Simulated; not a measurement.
# Sensitivity of the G0W0 gap of CsGeBr3 (R3m)

Aim: change settings of a G0W0 run on CsGeBr3 (R3m) and see what moves.

Method: G0W0 on PBE, plane waves, PAW.

**1. Starting point**

Symmetry: R3m, No. 160, trigonal system. The conventional cell has a = 7.939 Å, b = 7.939 Å, c = 10.005 Å, α = 90.00°, β = 90.00°, γ = 120.00°. Nearest to Cs lie 12 Br at 3.97 to 4.09 Å. Nearest to Ge lie 6 Br at 2.55 to 3.14 Å. Nearest to Br lie 2 Ge at 2.55 to 3.14 Å and 4 Cs at 3.97 to 4.09 Å. Farther neighbours and most contacts between anions are not listed.

As a file:

```cif
data_structure
_symmetry_space_group_name_H-M 'P 1'
_symmetry_Int_Tables_number 1
_cell_length_a 5.6682
_cell_length_b 5.6682
_cell_length_c 5.6682
_cell_angle_alpha 88.897
_cell_angle_beta 88.897
_cell_angle_gamma 88.897
_cell_volume 182.01
loop_
_atom_site_label
_atom_site_type_symbol
_atom_site_fract_x
_atom_site_fract_y
_atom_site_fract_z
_atom_site_occupancy
Cs1 Cs 0.00130 0.00130 0.00130 1
Ge2 Ge 0.47708 0.47708 0.47708 1
Br3 Br 0.02867 0.50547 0.50547 1
Br4 Br 0.50547 0.50547 0.02867 1
Br5 Br 0.50547 0.02867 0.50547 1
```

The cell and positions are those that the Materials Project relaxed with its own functionals (PBE, PBE+U or r2SCAN), kept fixed. Spin-orbit coupling is left out unless a step names it. The default PAW set here is soft_2. Its files were made with PBE.

**2. The base run: 4×4×4 mesh, 352 empty bands, screening to 90 eV**

Now the one-shot GW correction: screening in the RPA, then the self-energy of the levels asked for.

The input, input.yaml:

```yaml
crystal:
  lattice:
    - [3.9692828316, 2.2916665113, 3.3349688208]
    - [-3.9692828316, 2.2916665113, 3.3349688208]
    - [0.0, -4.5833330226, 3.3349688208]
  atoms:
    - { symbol: Cs, position: [0.00130404, 0.00130404, 0.00130404] }
    - { symbol: Ge, position: [0.47708291, 0.47708291, 0.47708291] }
    - { symbol: Br, position: [0.02866813, 0.50547246, 0.50547246] }
    - { symbol: Br, position: [0.50547246, 0.50547246, 0.02866813] }
    - { symbol: Br, position: [0.50547246, 0.02866813, 0.50547246] }
kpoints:
  mp_grid: { grid: [4, 4, 4] }
hamiltonian:
  xc: pbe
scf:
  occupations: { method: fixed }
gw:
  n_empty_bands: 352
  ecut_chi: 90.0
  qp_bands: [v2, c2]
  qp_kpoints: band_edges
  screening: { model: contour_deformation }
```

Launch:

```
dft run input.yaml --threads 3 --pin off --max-ram 64512MiB --backend cuda --events-out ev --progress --plain --runs-dir out --devices 1 --max-vram 24GiB  # rebuilt from the run's record
```

Numbers of over 12 decimals in the logs are rounded to 6 here.

The program printed:

```text
GPUs: using 1 of 1 available (devices: 1).
Engine: dft, x86_64-unknown-linux-gnu
Pseudopotentials: kind: paw
Pseudopotential: Cs, paw, valence charge 9, recommended cutoff 420 eV (normal), Cs.paw
Pseudopotential: Ge, paw, valence charge 14, recommended cutoff 420 eV (normal), Ge.paw
Pseudopotential: Br, paw, valence charge 7, recommended cutoff 420 eV (normal), Br.paw
Functional definition: PBE
  parameter kappa = 0.804
  parameter beta = 0.066725
  exchange = pbe_x(kappa = kappa, mu = beta*pi^2/3)
  correlation = pbe_c(beta = beta)
device memory: the entry about to start is reckoned to put 1.2 GiB on a device that reports 65.4 GiB free (of which the cap on the GPU budget leaves the run 24.0 GiB)
GPU FFT provider: cuFFT
GPU libraries: cuBLAS 13.8.2, cuFFT 12.4.0, cuSOLVER 12.3.4
Crystal: 5 atoms, lattice volume = 182.015 Å³
Basis set: ecut = 420 eV, 3569 PW (Γ)
Bands: 27, of which v1, the nominal top of the filled ones, is band 22 counted from 1 (21 counted from 0)
Symmetry: 6 space group operations
Space group: R3m (ITA 160), of the structure as read, at distance tolerance 5.7e-5 Å
k-points: 13 of 64 (time reversal used)
Non-local potential: Cs, projectors of the file, l = 0: 3, l = 1: 2, l = 2: 2, l = 3: 2
Non-local potential: Ge, projectors of the file, l = 0: 2, l = 1: 2, l = 2: 3, l = 3: 1
Non-local potential: Br, projectors of the file, l = 0: 2, l = 1: 2, l = 2: 2
PAW form: soft (Blöchl's): semilocal exchange-correlation on the pseudo side does not see the compensation charge
PAW one-centre angular grid: Cs, 194 points (default); XC on 64 Gauss nodes
PAW one-centre angular grid: Ge, 590 points (default); XC on 64 Gauss nodes
PAW one-centre angular grid: Br, 110 points (default); XC on 64 Gauss nodes
Initial density: superposition of atomic densities (neutral atoms: chi_scale 0, normalization atom), corrected by the library's trained network
Initial wavefunctions: pseudopotential atomic-orbital guess
GPU buffer pool allocated for 64000 grid points (all kernels)
GPU transforms: local potential and band sums: pruned to the plane-wave sphere, on 40×40×40
Functional: x = pbe(κ = 0.804, μ = 0.219515), c = pbe(β = 0.066725)
SCF iter   1: F=—  HF=-18320.941313 eV  |F-HF|=—  |Δ(HF+E_count)|=         —  Δρ=1.08e-3  dr2=2.93e-3  ethr=1.77e-3  ⟨swp⟩=5.8  Hψ=1457  notcnv=0  defer=34
preconditioner: auto → Resta (q_TF=auto, 2.153 Å⁻¹)  ε∞=3.3  [insulator: Δε(μ)=1.226 eV  Ē_g=10.367 eV  n_scr=26 (ndim 8)  ℏωp=15.6 eV  f_vac=0.040  ε∞_Penn≈3.3]
SCF iter   2: F=—  HF=-18320.941339 eV  |F-HF|=—  |Δ(HF+E_count)|=   2.60e-5  Δρ=4.94e-4  dr2=3.50e-4  ethr=6.65e-6  ⟨swp⟩=3.2  Hψ=845  notcnv=0  defer=38
[...]
E_hartree    = 1670.036219
  E_xc         = -1042.898560
  E_vxc        = -500.743484  (∫ρ·V_xc dr)
  E_paw        = -13820.436261  (= ΣΔE_a)
  E_vpaw       = -357.063031  (= ΣTr[D̂ρ^β])
  E_aug_tail   = 0.000284  (compensation charges beyond the density's cutoff)
  E_ewald      = -2323.411715
  E_smearing   = -0.000000  (= −TS)
  E_closure    = 0.000000  (closes the sum)
  Σ components = -18320.941530   (vs F -18320.941530, Δ=0.00e0)
--- Band table (eV; the first three rows and the last of 13) ---
  k-point 0: bands = [... 18 lower, 1.6646, 1.7952, 1.7952, 1.8502, 7.0819, 7.9392, 7.9392, 8.1683, ... 1 higher]
  k-point 1: bands = [... 18 lower, 1.6043, 1.6057, 1.7252, 1.9649, 7.6248, 7.7559, 8.3704, 8.4190, ... 1 higher]
  k-point 2: bands = [... 18 lower, 1.5365, 1.5388, 1.6598, 2.4388, 6.1924, 8.5539, 8.6794, 8.9903, ... 1 higher]
  k-point 12: bands = [... 18 lower, 2.1484, 2.1484, 2.1643, 4.0210, 5.2329, 5.4342, 5.4342, 8.5895, ... 1 higher]
--- G₀W₀: contour deformation, 7 samples at zero and on the imaginary axis and 2 off it, 64 q-points, 352 empty bands' worth ---
  eigenvalues of the whole cell's RPA ε∞ on this k-mesh (on a slab, of 1 + 4πα/V) = 5.7743, 5.7743, 6.0635; static W/v taken at q = 0 is 0.170373
  bands read: the sum over 374 bands ends inside a degenerate multiplet in 1 slot, whose members it reads at an even weight; the widest, k=0: bands 374 to 375 (counted from 1) at 1/2 each
  gw.qp_kpoints: band_edges: 4 of 13 stored k-points solved, in 1 pass; an edge of the gap read off the rows below is read off those points alone
    valence top: of the k-points left out ik 11 came nearest to being solved in a further pass, in band 22 (counted from 1, as in the quasiparticle table): it holds the edge there only if its correction is more favourable than any solved in that band by at least 1.138 eV; those differ by 0.447 eV
    conduction bottom: of the k-points left out ik 8 came nearest to being solved in a further pass, in band 23 (counted from 1, as in the quasiparticle table): it holds the edge there only if its correction is more favourable than any solved in that band by at least 0.404 eV; those differ by 0.194 eV
    ik  band        ε_KS         Σx   Σc(E_QP)       V_xc       Z   E_QP_lin       E_QP  E_QP is
     0    21      1.7952   -19.4744     2.7685   -15.7470  0.7355     0.7912     0.8363  root
     0    22      1.8502   -19.2747     2.7286   -15.6193  0.7324     0.8812     0.9234  root
     0    23      7.0819    -4.1310    -3.3903    -7.7854  0.8116     7.3478     7.3460  root
     0    24      7.9392    -3.6413    -3.3694    -7.3663  0.8105     8.2982     8.2948  root
     6    21      2.1440   -19.6976     2.7856   -15.9381  0.7382     1.1242     1.1702  root
     6    22      3.2522   -18.0832     1.2844   -16.2295  0.7522     2.6734     2.6831  root
     6    23      5.7290    -8.8016    -3.4511   -12.7109  0.7653     6.1931     6.1871  root
     6    24      5.9021    -8.6910    -3.4867   -12.6258  0.7627     6.3559     6.3501  root
[...]
12    21      2.1643   -19.7570     2.7887   -15.9931  0.7385     1.1431     1.1890  root
    12    22      4.0210   -17.9240     0.8672   -16.5773  0.7584     3.5358     3.5416  root
    12    23      5.2329    -8.4956    -3.3316   -12.2568  0.7717     5.6674     5.6625  root
    12    24      5.4342    -8.1714    -3.3664   -11.9441  0.7698     5.8450     5.8406  root
[key lines of the parts left out:]
SCF converged after 6 iterations
Free energy (F): -18320.941530 eV
Fermi energy:    4.020976 eV
```

The job ended after 11 s (1 × NVIDIA H100 80GB HBM3 (shared by 3 runs) with 3 threads of AMD EPYC 7R13 (Zen 3), shared host; peak memory 1.8 GiB; 17 s of CPU time).

The column dr2 measures how far the density is from self-consistency, as an energy; F and HF (Harris–Foulkes) agree once it is small.

This step gave:

```yaml
bands_summed: 374
rpa_eps_infinity_on_this_mesh_eigenvalues: 5.774, 5.774, 6.064
plane_waves_in_the_screening_matrix: 353
q_points_in_the_mesh: 64
g0w0_gap_on_the_mesh: 2.121 eV
k_of_the_valence_top: -0.5, -0.5, -0.5
k_of_the_conduction_bottom: -0.5, -0.5, -0.5
starting_gap_on_the_mesh: 1.212 eV
z_at_the_valence_top: 0.7584
z_at_the_conduction_bottom: 0.7717
least_direct_g0w0_gap_on_the_computed_points: 2.121 eV
```

The gap on the mesh goes from 1.21 eV to 2.12 eV, a correction of +0.91 eV. Between the two edge states, bare exchange in place of the xc potential would open the gap by 5.11 eV, and correlation takes back 4.20 eV.

**3. Variant: fewer bands**

input.yaml, as its differences from that of step 2:

```diff
@@ -12,3 +12,3 @@
 kpoints:
-  mp_grid: { grid: [4, 4, 4] }
+  mp_grid: { grid: [2, 2, 2] }
 hamiltonian:
@@ -18,4 +18,4 @@
 gw:
-  n_empty_bands: 352
-  ecut_chi: 90.0
+  n_empty_bands: 82
+  ecut_chi: 60
   qp_bands: [v2, c2]
```

The program printed:

```text
GPUs: using 1 of 1 available (devices: 1).
[...]
concurrent solve slots: 2 of 3 are kept, ahead of what memory takes: no pass of the eigensolver takes more rounds on 2
[...]
GPU FFT provider: cuFFT
GPU libraries: cuBLAS 13.8.2, cuFFT 12.4.0, cuSOLVER 12.3.4
Crystal: 5 atoms, lattice volume = 182.015 Å³
Basis set: ecut = 420 eV, 3569 PW (Γ)
Bands: 27, of which v1, the nominal top of the filled ones, is band 22 counted from 1 (21 counted from 0)
[... 1 set-up line as in the run before ...]
[...]
k-points: 4 of 8
[...]
GPU buffer pool allocated for 64000 grid points (all kernels)
[...]
SCF iter   1: F=—  HF=-18320.403269 eV  |F-HF|=—  |Δ(HF+E_count)|=         —  Δρ=4.04e-3  dr2=3.11e-2  ethr=1.77e-3  ⟨swp⟩=6.0  Hψ=454  notcnv=0  defer=11
[...]
SCF iter   7: F=-18320.398214 eV  HF=-18320.398214 eV  |F-HF|=1.01e-8  |Δ(HF+E_count)|=   2.04e-7  Δρ=2.60e-6  dr2=2.25e-8  ethr=2.27e-10  ⟨swp⟩=12.8  Hψ=529  notcnv=0
SCF 1 converged in 7 iterations: F = -18320.398214 eV  dr2 = 2.25e-8
[...]
NSCF: frozen V_eff on 4 k-points
[...]
G₀W₀ screening: q 1/4
[... further progress lines ...]
[...]
SCF converged after 7 iterations
Free energy (F): -18320.398214 eV
[...]
Internal energy: -18320.398214 eV  (E = F + TS)
E sigma→0 (E₀):  -18320.398214 eV
Fermi energy:    4.029250 eV
[...]
--- Band table (eV) ---
  k-point 0: bands = [... 18 lower, 1.7066, 1.8376, 1.8376, 1.8934, 7.0965, 7.9533, 7.9533, 8.1661, ... 1 higher]
  k-point 1: bands = [... 18 lower, 1.5786, 1.5786, 1.7009, 2.4630, 6.1802, 8.5664, 8.6826, 8.9979, ... 1 higher]
  k-point 2: bands = [... 18 lower, 1.4828, 1.5208, 2.1887, 3.2672, 5.7171, 5.8938, 8.6765, 9.2492, ... 1 higher]
  k-point 3: bands = [... 18 lower, 2.1929, 2.1929, 2.2095, 4.0293, 5.2202, 5.4269, 5.4269, 8.5985, ... 1 higher]
[...]
0    21      1.8376   -19.5223     3.3663   -15.7339  0.7216     1.4068     1.4155  root
     0    22      1.8934   -19.3187     3.3031   -15.6064  0.7202     1.4760     1.4842  root
     0    23      7.0965    -4.0489    -3.4623    -7.7914  0.7813     7.3799     7.3767  root
     0    24      7.9533    -3.5927    -3.3655    -7.3668  0.7812     8.3690     8.3618  root
     1    21      1.7009   -19.1688     3.4116   -15.2891  0.7194     1.2217     1.2328  root
     1    22      2.4630   -18.8169     2.6813   -15.9419  0.7257     2.2677     2.2694  root
     1    23      6.1802    -8.5272    -3.5701   -12.9811  0.7399     7.1169     7.0639  root
     1    24      8.5664    -6.4492    -3.6360   -10.7852  0.7539     9.2937     9.2665  root
[...]
3    21      2.2095   -19.8171     3.4133   -15.9809  0.7236     1.7781     1.7867  root
     3    22      4.0293   -18.6916     2.1433   -16.5577  0.7368     4.0386     4.0387  root
     3    23      5.2202    -8.0804    -3.3749   -12.2466  0.7497     6.0476     6.0115  root
     3    24      5.4269    -7.7704    -3.3972   -11.9231  0.7482     6.2142     6.1825  root
```

Elapsed: 6.2 s, on 1 × NVIDIA H100 80GB HBM3 (shared by 3 runs) with 3 threads; peak memory 1.1 GiB; 8.3 s of CPU time.

Against the base:

```csv
setting,base,variant
mesh,4×4×4,2×2×2
empty bands,352,82
screening cutoff (eV),90.0,60
```

```csv
quantity,variant,base
starting gap on the mesh,1.191,1.212
G0W0 gap on the mesh,1.973,2.121
least direct G0W0 gap on the computed points,1.973,2.121
Z at the valence top,0.737,0.758
Z at the conduction bottom,0.750,0.772
```

**4. What came out**

- base: 2.12 eV, 11 s
- fewer bands: 1.97 eV, 6.2 s

In words: Fewer bands: the gap moves by −0.15 eV; such settings are too crude to quote. The variant differs from the base in mesh, empty bands and screening cutoff together, so the change can't be laid to one of them. All runs here use a coarse mesh and modest cutoffs; they test settings and are not final values. The many-body steps are scalar-relativistic: spin-orbit coupling is not in them.

[Paths, hosts, dates, memory and timing lines, banners, echoed tables and standing remarks are left out of the program output.]

[Logs are printed without paths, hosts, clocks, repeated set-up lines and the standing remarks that a program may print on its own settings, such as how far it seeks lower states.]

[Runs of the session that timed out or met a known fault of the program may be left out.]

[Cells called generated may have been cut or substituted from an entry of the Crystallography Open Database or the Materials Project.]

[Hosts, paths, dates, database ids (printed as entryN), source tags and the programs' standing remarks are cut or masked in the printed files.]
